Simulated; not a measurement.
# A failed many-body run on LiTaO3 (R3c)

A first try at the G0W0 gap of LiTaO3 (R3c), what the program said, and an input that works.

Calculated with an electronic-structure code; G0W0 on LDA, plane waves, PAW.

### 1. Set-up

The structure is trigonal, space group R3c (No. 161). The conventional cell has a = 5.154 Å, b = 5.154 Å, c = 13.783 Å, α = 90.00°, β = 90.00°, γ = 120.00°. Li has 6 O at 2.04 to 2.31 Å nearest. Nearest to Ta lie 6 O at 1.91 to 2.07 Å. Nearest to O lie 2 Ta at 1.91 to 2.07 Å and 2 Li at 2.04 to 2.31 Å. Farther neighbours and most contacts between anions are not listed.

As a file:

```cif
data_structure
_symmetry_space_group_name_H-M 'P 1'
_symmetry_Int_Tables_number 1
_cell_length_a 5.4738
_cell_length_b 5.4738
_cell_length_c 5.4738
_cell_angle_alpha 56.171
_cell_angle_beta 56.171
_cell_angle_gamma 56.171
_cell_volume 105.69
loop_
_atom_site_label
_atom_site_type_symbol
_atom_site_fract_x
_atom_site_fract_y
_atom_site_fract_z
_atom_site_occupancy
Li1 Li 0.28080 0.28080 0.28080 1
Li2 Li 0.78080 0.78080 0.78080 1
Ta3 Ta 0.00090 0.00090 0.00090 1
Ta4 Ta 0.50090 0.50090 0.50090 1
O5 O 0.11927 0.36370 0.72643 1
O6 O 0.72643 0.11927 0.36370 1
O7 O 0.36370 0.72643 0.11927 1
O8 O 0.22643 0.86370 0.61927 1
O9 O 0.86370 0.61927 0.22643 1
O10 O 0.61927 0.22643 0.86370 1
```

The cell and positions come from the Crystallography Open Database and are kept as given unless a step says otherwise. Spin-orbit coupling is left out unless a step names it. The default PAW set here is soft_2. Its files were made with PBE.

### 2. First try

Contents of input.yaml:

```yaml
crystal:
  lattice:
    - [2.577, 1.4878316437, 4.5943333333]
    - [-2.577, 1.4878316437, 4.5943333333]
    - [0.0, -2.9756632874, 4.5943333333]
  atoms:
    - { symbol: Li, position: [0.2808, 0.2808, 0.2808] }
    - { symbol: Li, position: [0.7808, 0.7808, 0.7808] }
    - { symbol: Ta, position: [0.0009, 0.0009, 0.0009] }
    - { symbol: Ta, position: [0.5009, 0.5009, 0.5009] }
    - { symbol: O, position: [0.11927, 0.3637, 0.72643] }
    - { symbol: O, position: [0.72643, 0.11927, 0.3637] }
    - { symbol: O, position: [0.3637, 0.72643, 0.11927] }
    - { symbol: O, position: [0.22643, 0.8637, 0.61927] }
    - { symbol: O, position: [0.8637, 0.61927, 0.22643] }
    - { symbol: O, position: [0.61927, 0.22643, 0.8637] }
kpoints:
  mp_grid: { grid: [4, 4, 4] }
hamiltonian:
  xc: lda
scf:
  occupations: { method: fixed }
gw:
  n_empty_bands: 171
  ecut_chi: 10
  qp_bands: [v3, c3]
  qp_kpoints: band_edges
  screening: { model: contour_deformation }
```

On the command line:

```sh
> dft run input.yaml --threads 3 --pin off --max-ram 92160MiB --backend cuda --events-out ev --progress --plain --runs-dir out --devices 1 --max-vram 13GiB
```

Numbers of over 12 decimals in the logs are rounded to 6 here.

The program printed:

```text
GPUs: using 1 of 1 available (devices: 1).
Engine: dft, x86_64-unknown-linux-gnu
Pseudopotentials: kind: paw
Pseudopotential: Li, paw, valence charge 3, recommended cutoff 420 eV (normal), Li.paw
Pseudopotential: Ta, paw, valence charge 13, recommended cutoff 420 eV (normal), Ta.paw
Pseudopotential: O, paw, valence charge 6, recommended cutoff 420 eV (normal), O.paw
Functional definition: SPW92
  exchange = slater_x
  correlation = pw_c
device memory: the entry about to start is reckoned to put 2.4 GiB on a device that reports 42.7 GiB free (of which the cap on the GPU budget leaves the run 13.0 GiB)
GPU FFT provider: cuFFT
GPU libraries: cuBLAS 13.8.2, cuFFT 12.4.0, cuSOLVER 12.3.4
Crystal: 10 atoms, lattice volume = 105.692 Å³
Basis set: ecut = 420 eV, 2079 PW (Γ)
Bands: 44, of which v1, the nominal top of the filled ones, is band 34 counted from 1 (33 counted from 0)
Symmetry: 6 space group operations
Space group: R3c (ITA 161), of the structure as read, at distance tolerance 4.7e-5 Å
k-points: 13 of 64 (time reversal used)
Non-local potential: Li, projectors of the file, l = 0: 3, l = 1: 2, l = 2: 1
Non-local potential: Ta, projectors of the file, l = 0: 3, l = 1: 2, l = 2: 2, l = 3: 1
Non-local potential: O, projectors of the file, l = 0: 2, l = 1: 2, l = 2: 1
PAW form: soft (Blöchl's): semilocal exchange-correlation on the pseudo side does not see the compensation charge
PAW frozen core: Ta, regenerated for the run's functional, and the local potential with it (the file was generated under x = pbe(κ = 0.804, μ = 0.219515), c = pbe(β = 0.066725))
PAW frozen core: O, regenerated for the run's functional, and the local potential with it (the file was generated under x = pbe(κ = 0.804, μ = 0.219515), c = pbe(β = 0.066725))
PAW one-centre angular grid: Li, 110 points (default); XC on 64 Gauss nodes
PAW one-centre angular grid: Ta, 590 points (default); XC on 64 Gauss nodes
PAW one-centre angular grid: O, 110 points (default); XC on 64 Gauss nodes
Initial density: superposition of atomic densities (neutral atoms: chi_scale 0, normalization atom), corrected by the library's trained network
Initial wavefunctions: pseudopotential atomic-orbital guess
GPU buffer pool allocated for 64000 grid points (all kernels)
GPU transforms: local potential and band sums: pruned to the plane-wave sphere, on 40×40×40
Functional: x = slater, c = lda
SCF iter   1: F=—  HF=-23112.874648 eV  |F-HF|=—  |Δ(HF+E_count)|=         —  Δρ=2.06e-2  dr2=4.28e-1  ethr=1.77e-3  ⟨swp⟩=5.0  Hψ=2098  notcnv=0  defer=94
preconditioner: auto → Resta (q_TF=auto, 2.535 Å⁻¹)  ε∞=5.2  [insulator: Δε(μ)=3.503 eV  Ē_g=12.228 eV  n_scr=26 (ndim 8)  ℏωp=25.0 eV  f_vac=0.018  ε∞_Penn≈5.2]
SCF iter   2: F=—  HF=-23112.773782 eV  |F-HF|=—  |Δ(HF+E_count)|=   1.01e-1  Δρ=6.56e-3  dr2=2.14e-2  ethr=6.29e-4  ⟨swp⟩=2.0  Hψ=927  notcnv=0  defer=99
SCF iter   3: F=—  HF=-23112.767026 eV  |F-HF|=—  |Δ(HF+E_count)|=   6.76e-3  Δρ=2.35e-3  dr2=3.11e-3  ethr=3.15e-5  ⟨swp⟩=2.0  Hψ=845  notcnv=0  defer=104
SCF iter   4: F=—  HF=-23112.765789 eV  |F-HF|=—  |Δ(HF+E_count)|=   1.24e-3  Δρ=4.65e-4  dr2=1.75e-4  ethr=4.57e-6  ⟨swp⟩=2.0  Hψ=964  notcnv=0  defer=104
SCF iter   5: F=—  HF=-23112.765763 eV  |F-HF|=—  |Δ(HF+E_count)|=   2.62e-5  Δρ=5.67e-5  dr2=5.83e-6  ethr=2.57e-7  ⟨swp⟩=2.1  Hψ=833  notcnv=0  defer=50
SCF iter   6: F=—  HF=-23112.765762 eV  |F-HF|=—  |Δ(HF+E_count)|=   5.93e-7  Δρ=1.97e-5  dr2=5.98e-7  ethr=8.57e-9  ⟨swp⟩=2.9  Hψ=958  notcnv=0  defer=50
SCF iter   7: F=-23112.765762 eV  HF=-23112.765762 eV  |F-HF|=3.69e-9  |Δ(HF+E_count)|=   1.04e-8  Δρ=3.45e-6  dr2=1.50e-8  ethr=1.47e-10  ⟨swp⟩=11.5  Hψ=2108  notcnv=0
SCF 1 converged in 7 iterations: F = -23112.765762 eV  dr2 = 1.50e-8
[...]
device memory: the entry about to start is reckoned to put 3.1 GiB on a device that reports 42.6 GiB free (of which the cap on the GPU budget leaves the run 13.0 GiB)
NSCF: frozen V_eff on 13 k-points
[...]
device memory: the entry about to start is reckoned to put 4.4 GiB on a device that reports 53.1 GiB free (of which the cap on the GPU budget leaves the run 13.0 GiB)
NSCF: frozen V_eff on 13 k-points
G₀W₀ screening: q 1/13
[... further progress lines ...]
device memory: the entry about to start is reckoned to put 0.7 GiB on a device that reports 46.0 GiB free (of which the cap on the GPU budget leaves the run 13.0 GiB)
NSCF: frozen V_eff on 1 k-points
device memory: the entry about to start is reckoned to put 0.7 GiB on a device that reports 46.0 GiB free (of which the cap on the GPU budget leaves the run 13.0 GiB)
NSCF: frozen V_eff on 1 k-points
device memory: the entry about to start is reckoned to put 0.7 GiB on a device that reports 46.0 GiB free (of which the cap on the GPU budget leaves the run 13.0 GiB)
NSCF: frozen V_eff on 1 k-points
SCF converged after 7 iterations
Free energy (F): -23112.765762 eV
Harris-Foulkes:  -23112.765762 eV  (|F-HF|=3.69e-9)
Internal energy: -23112.765762 eV  (E = F + TS)
E sigma→0 (E₀):  -23112.765762 eV
Fermi energy:    7.294415 eV
--- Per-component energies (eV) ---
  E_band       = -607.173075
  E_kinetic    = 1816.849474
  E_local      = -4002.347858  (includes V_loc(G=0)·N_el)
  E_nonlocal   = 273.771760
  E_hartree    = 1389.493438
  E_xc         = -888.484591
  E_vxc        = -993.339285  (∫ρ·V_xc dr)
  E_paw        = -17218.737825  (= ΣΔE_a)
  E_vpaw       = -481.108835  (= ΣTr[D̂ρ^β])
  E_aug_tail   = 0.015459  (compensation charges beyond the density's cutoff)
  E_ewald      = -4484.424955
  E_core_change = 1.099334  (= ΣΔE_core)
  E_smearing   = -0.000000  (= −TS)
  E_closure    = 0.000000  (closes the sum)
  Σ components = -23112.765762   (vs F -23112.765762, Δ=0.00e0)
--- Band table (eV; the first three rows and the last of 13) ---
  k-point 0: bands = [... 30 lower, 6.8225, 6.9414, 7.2944, 7.2944, 11.0898, 11.0898, 11.4427, 13.1785, ... 6 higher]
  k-point 1: bands = [... 30 lower, 6.9021, 6.9575, 7.1213, 7.2350, 11.3689, 11.4055, 11.8225, 13.0758, ... 6 higher]
  k-point 2: bands = [... 30 lower, 6.9593, 6.9593, 7.0670, 7.0670, 11.8889, 11.8889, 12.5634, 12.5634, ... 6 higher]
  k-point 12: bands = [... 30 lower, 7.0103, 7.0103, 7.0103, 7.0103, 12.4670, 12.4670, 12.7704, 12.7704, ... 6 higher]
--- G₀W₀: contour deformation, 6 samples at zero and on the imaginary axis and 1 off it, 64 q-points, 171 empty bands' worth ---
  eigenvalues of the whole cell's RPA ε∞ on this k-mesh (on a slab, of 1 + 4πα/V) = 5.2830, 5.2830, 5.3526; static W/v taken at q = 0 is 0.188497
  bands read: the sum over 205 bands ends inside a degenerate multiplet in 3 slots, whose members it reads at an even weight; the widest, k=2: bands 205 to 206 (counted from 1) at 1/2 each
  gw.qp_kpoints: band_edges: 13 of 13 stored k-points solved, in 1 pass; an edge of the gap read off the rows below is read off those points alone
    ik  band        ε_KS         Σx   Σc(E_QP)       V_xc       Z   E_QP_lin       E_QP  E_QP is
     0    32      6.9414   -25.9067     3.6757   -21.1475  0.8250     5.8425     5.8579  root
     0    33      7.2944   -25.9467     3.8003   -20.9754  0.8241     6.1053     6.1234  root
     0    34      7.2944   -25.9467     3.8003   -20.9754  0.8241     6.1053     6.1234  root
     0    35     11.0898   -13.6322    -3.8038   -19.5949  0.8327    13.3112    13.2487  root
     0    36     11.0898   -13.6322    -3.8038   -19.5949  0.8327    13.3112    13.2487  root
     0    37     11.4427   -13.9396    -3.8075   -19.8054  0.8297    13.5608    13.5010  root
     1    32      6.9575   -25.7371     3.8528   -20.7092  0.8214     5.7631     5.7824  root
     1    33      7.1213   -25.5795     3.8808   -20.5486  0.8206     5.9528     5.9712  root
     1    34      7.2350   -25.8763     3.8369   -20.8800  0.8227     6.0575     6.0757  root
     1    35     11.3689   -13.9412    -3.8425   -19.8989  0.8306    13.5467    13.4841  root
     1    36     11.4055   -13.7379    -3.8636   -19.7040  0.8303    13.5703    13.5080  root
     1    37     11.8225   -14.2656    -3.9428   -20.2942  0.8260    13.9761    13.9083  root
     2    32      6.9593   -25.8393     3.8887   -20.7445  0.8217     5.7329     5.7532  root
     2    33      7.0670   -25.6513     3.8786   -20.6020  0.8209     5.8774     5.8965  root
[...]
12    33      7.0103   -25.6352     3.8819   -20.5837  0.8206     5.8216     5.8409  root
    12    34      7.0103   -25.6352     3.8819   -20.5837  0.8206     5.8216     5.8409  root
    12    35     12.4670   -13.8299    -4.1980   -20.1026  0.8201    14.6173    14.5417  root
    12    36     12.4670   -13.8299    -4.1980   -20.1026  0.8201    14.6173    14.5417  root
    12    37     12.7704   -15.0356    -4.2916   -21.4110  0.8133    14.9423    14.8542  root
```

Wall time 28 s (1 × NVIDIA H100 80GB HBM3 (shared by 6 runs) with 3 threads of AMD EPYC 7R13 (Zen 3), shared host); peak memory 1.2 GiB.

The column dr2 measures how far the density is from self-consistency, as an energy; F and HF (Harris–Foulkes) agree once it is small.

Q: What is the fault?

The run ended normally, though the input holds a fault or crude settings.

The fault: screening cutoff of 10 eV. Nearly all local fields and short-range correlation are left out.

It printed a gap of 7.12 eV, which is an artefact of the settings.

### 3. A better input

G0W0 replaces the xc potential by the self-energy, built once from these orbitals. Only a window of levels is corrected, while the sums run over the empty bands that the input names.

Edit input.yaml of step 2 so:

```diff
@@ -23,4 +23,4 @@
 gw:
-  n_empty_bands: 171
-  ecut_chi: 10
+  n_empty_bands: 269
+  ecut_chi: 108
   qp_bands: [v3, c3]
```

The program printed:

```text
GPUs: using 1 of 1 available (devices: 1).
[...]
GPU FFT provider: cuFFT
GPU libraries: cuBLAS 13.8.2, cuFFT 12.4.0, cuSOLVER 12.3.4
Crystal: 10 atoms, lattice volume = 105.692 Å³
Basis set: ecut = 420 eV, 2079 PW (Γ)
Bands: 44, of which v1, the nominal top of the filled ones, is band 34 counted from 1 (33 counted from 0)
[... 1 set-up line as in the run before ...]
[...]
k-points: 13 of 64 (time reversal used)
[...]
GPU buffer pool allocated for 64000 grid points (all kernels)
[...]
SCF iter   1: F=—  HF=-23112.874648 eV  |F-HF|=—  |Δ(HF+E_count)|=         —  Δρ=2.06e-2  dr2=4.28e-1  ethr=1.77e-3  ⟨swp⟩=5.0  Hψ=2098  notcnv=0  defer=94
[...]
SCF iter   7: F=-23112.765762 eV  HF=-23112.765762 eV  |F-HF|=3.69e-9  |Δ(HF+E_count)|=   1.04e-8  Δρ=3.45e-6  dr2=1.50e-8  ethr=1.47e-10  ⟨swp⟩=11.5  Hψ=2108  notcnv=0
SCF 1 converged in 7 iterations: F = -23112.765762 eV  dr2 = 1.50e-8
[...]
0    32      6.9414   -25.9067     4.3859   -21.1475  0.7509     6.5660     6.5680  root
     0    33      7.2944   -25.9467     4.6022   -20.9754  0.7459     6.9233     6.9253  root
     0    34      7.2944   -25.9467     4.6022   -20.9754  0.7459     6.9233     6.9253  root
     0    35     11.0898   -13.6322    -4.6651   -19.5949  0.7972    12.4078    12.3874  root
     0    36     11.0898   -13.6322    -4.6651   -19.5949  0.7972    12.4078    12.3874  root
     0    37     11.4427   -13.9396    -4.5821   -19.8054  0.7916    12.7474    12.7263  root
     1    32      6.9575   -25.7371     4.6161   -20.7092  0.7451     6.5431     6.5457  root
     1    33      7.1213   -25.5795     4.6350   -20.5486  0.7427     6.7230     6.7254  root
[...]
12    34      7.0103   -25.6352     4.6471   -20.5837  0.7427     6.6034     6.6060  root
    12    35     12.4670   -13.8299    -4.9498   -20.1026  0.7804    13.8176    13.7899  root
    12    36     12.4670   -13.8299    -4.9498   -20.1026  0.7804    13.8176    13.7899  root
    12    37     12.7704   -15.0356    -4.9732   -21.4110  0.7696    14.2076    14.1725  root
[key lines of the parts left out:]
SCF converged after 7 iterations
Free energy (F): -23112.765762 eV
Fermi energy:    7.294415 eV
```

The job ended after 23 s (1 × NVIDIA H100 80GB HBM3 (shared by 6 runs) with 3 threads; peak memory 1.4 GiB; 33 s of CPU time).

Numbers from this step:

- bands summed: 303
- RPA ε∞ on this mesh (eigenvalues): 4.933, 4.933, 5.033
- plane waves in the screening matrix: 277
- q-points in the mesh: 64
- G0W0 gap on the mesh: 5.462 eV
- k of the valence top: 0, 0, 0
- k of the conduction bottom: 0, 0, 0
- starting gap on the mesh: 3.795 eV
- Z at the valence top: 0.7459
- Z at the conduction bottom: 0.7972
- least direct G0W0 gap on the computed points: 5.462 eV

The gap on the mesh goes from 3.80 eV to 5.46 eV, a correction of +1.67 eV. Between the two edge states, bare exchange in place of the xc potential would open the gap by 10.93 eV, and correlation takes back 9.27 eV.

### 4. What came out

| Item | Value |
| --- | --- |
| first try | converged after 28 s |
| better run | G0W0 gap on the mesh 5.46 eV (4×4×4 mesh, 269 empty bands, screening to 108 eV) |

What this shows: The second run differs in: empty bands and screening cutoff (eV). Bands and cutoff are finite, so the gap is not at the basis limit. The miss can reach some tenths of an eV and take either sign; the mesh is an error of its own. The many-body steps are scalar-relativistic: spin-orbit coupling is not in them.

[Paths, hosts, dates, memory and timing lines, banners, echoed tables and standing remarks are left out of the program output.]

[Logs are printed without paths, hosts, clocks, repeated set-up lines and the standing remarks that a program may print on its own settings, such as how far it seeks lower states.]

[Runs of the session that timed out or met a known fault of the program may be left out.]

[Cells called generated may have been cut or substituted from an entry of the Crystallography Open Database or the Materials Project.]

[Hosts, paths, dates, database ids (printed as entryN), source tags and the programs' standing remarks are cut or masked in the printed files.]
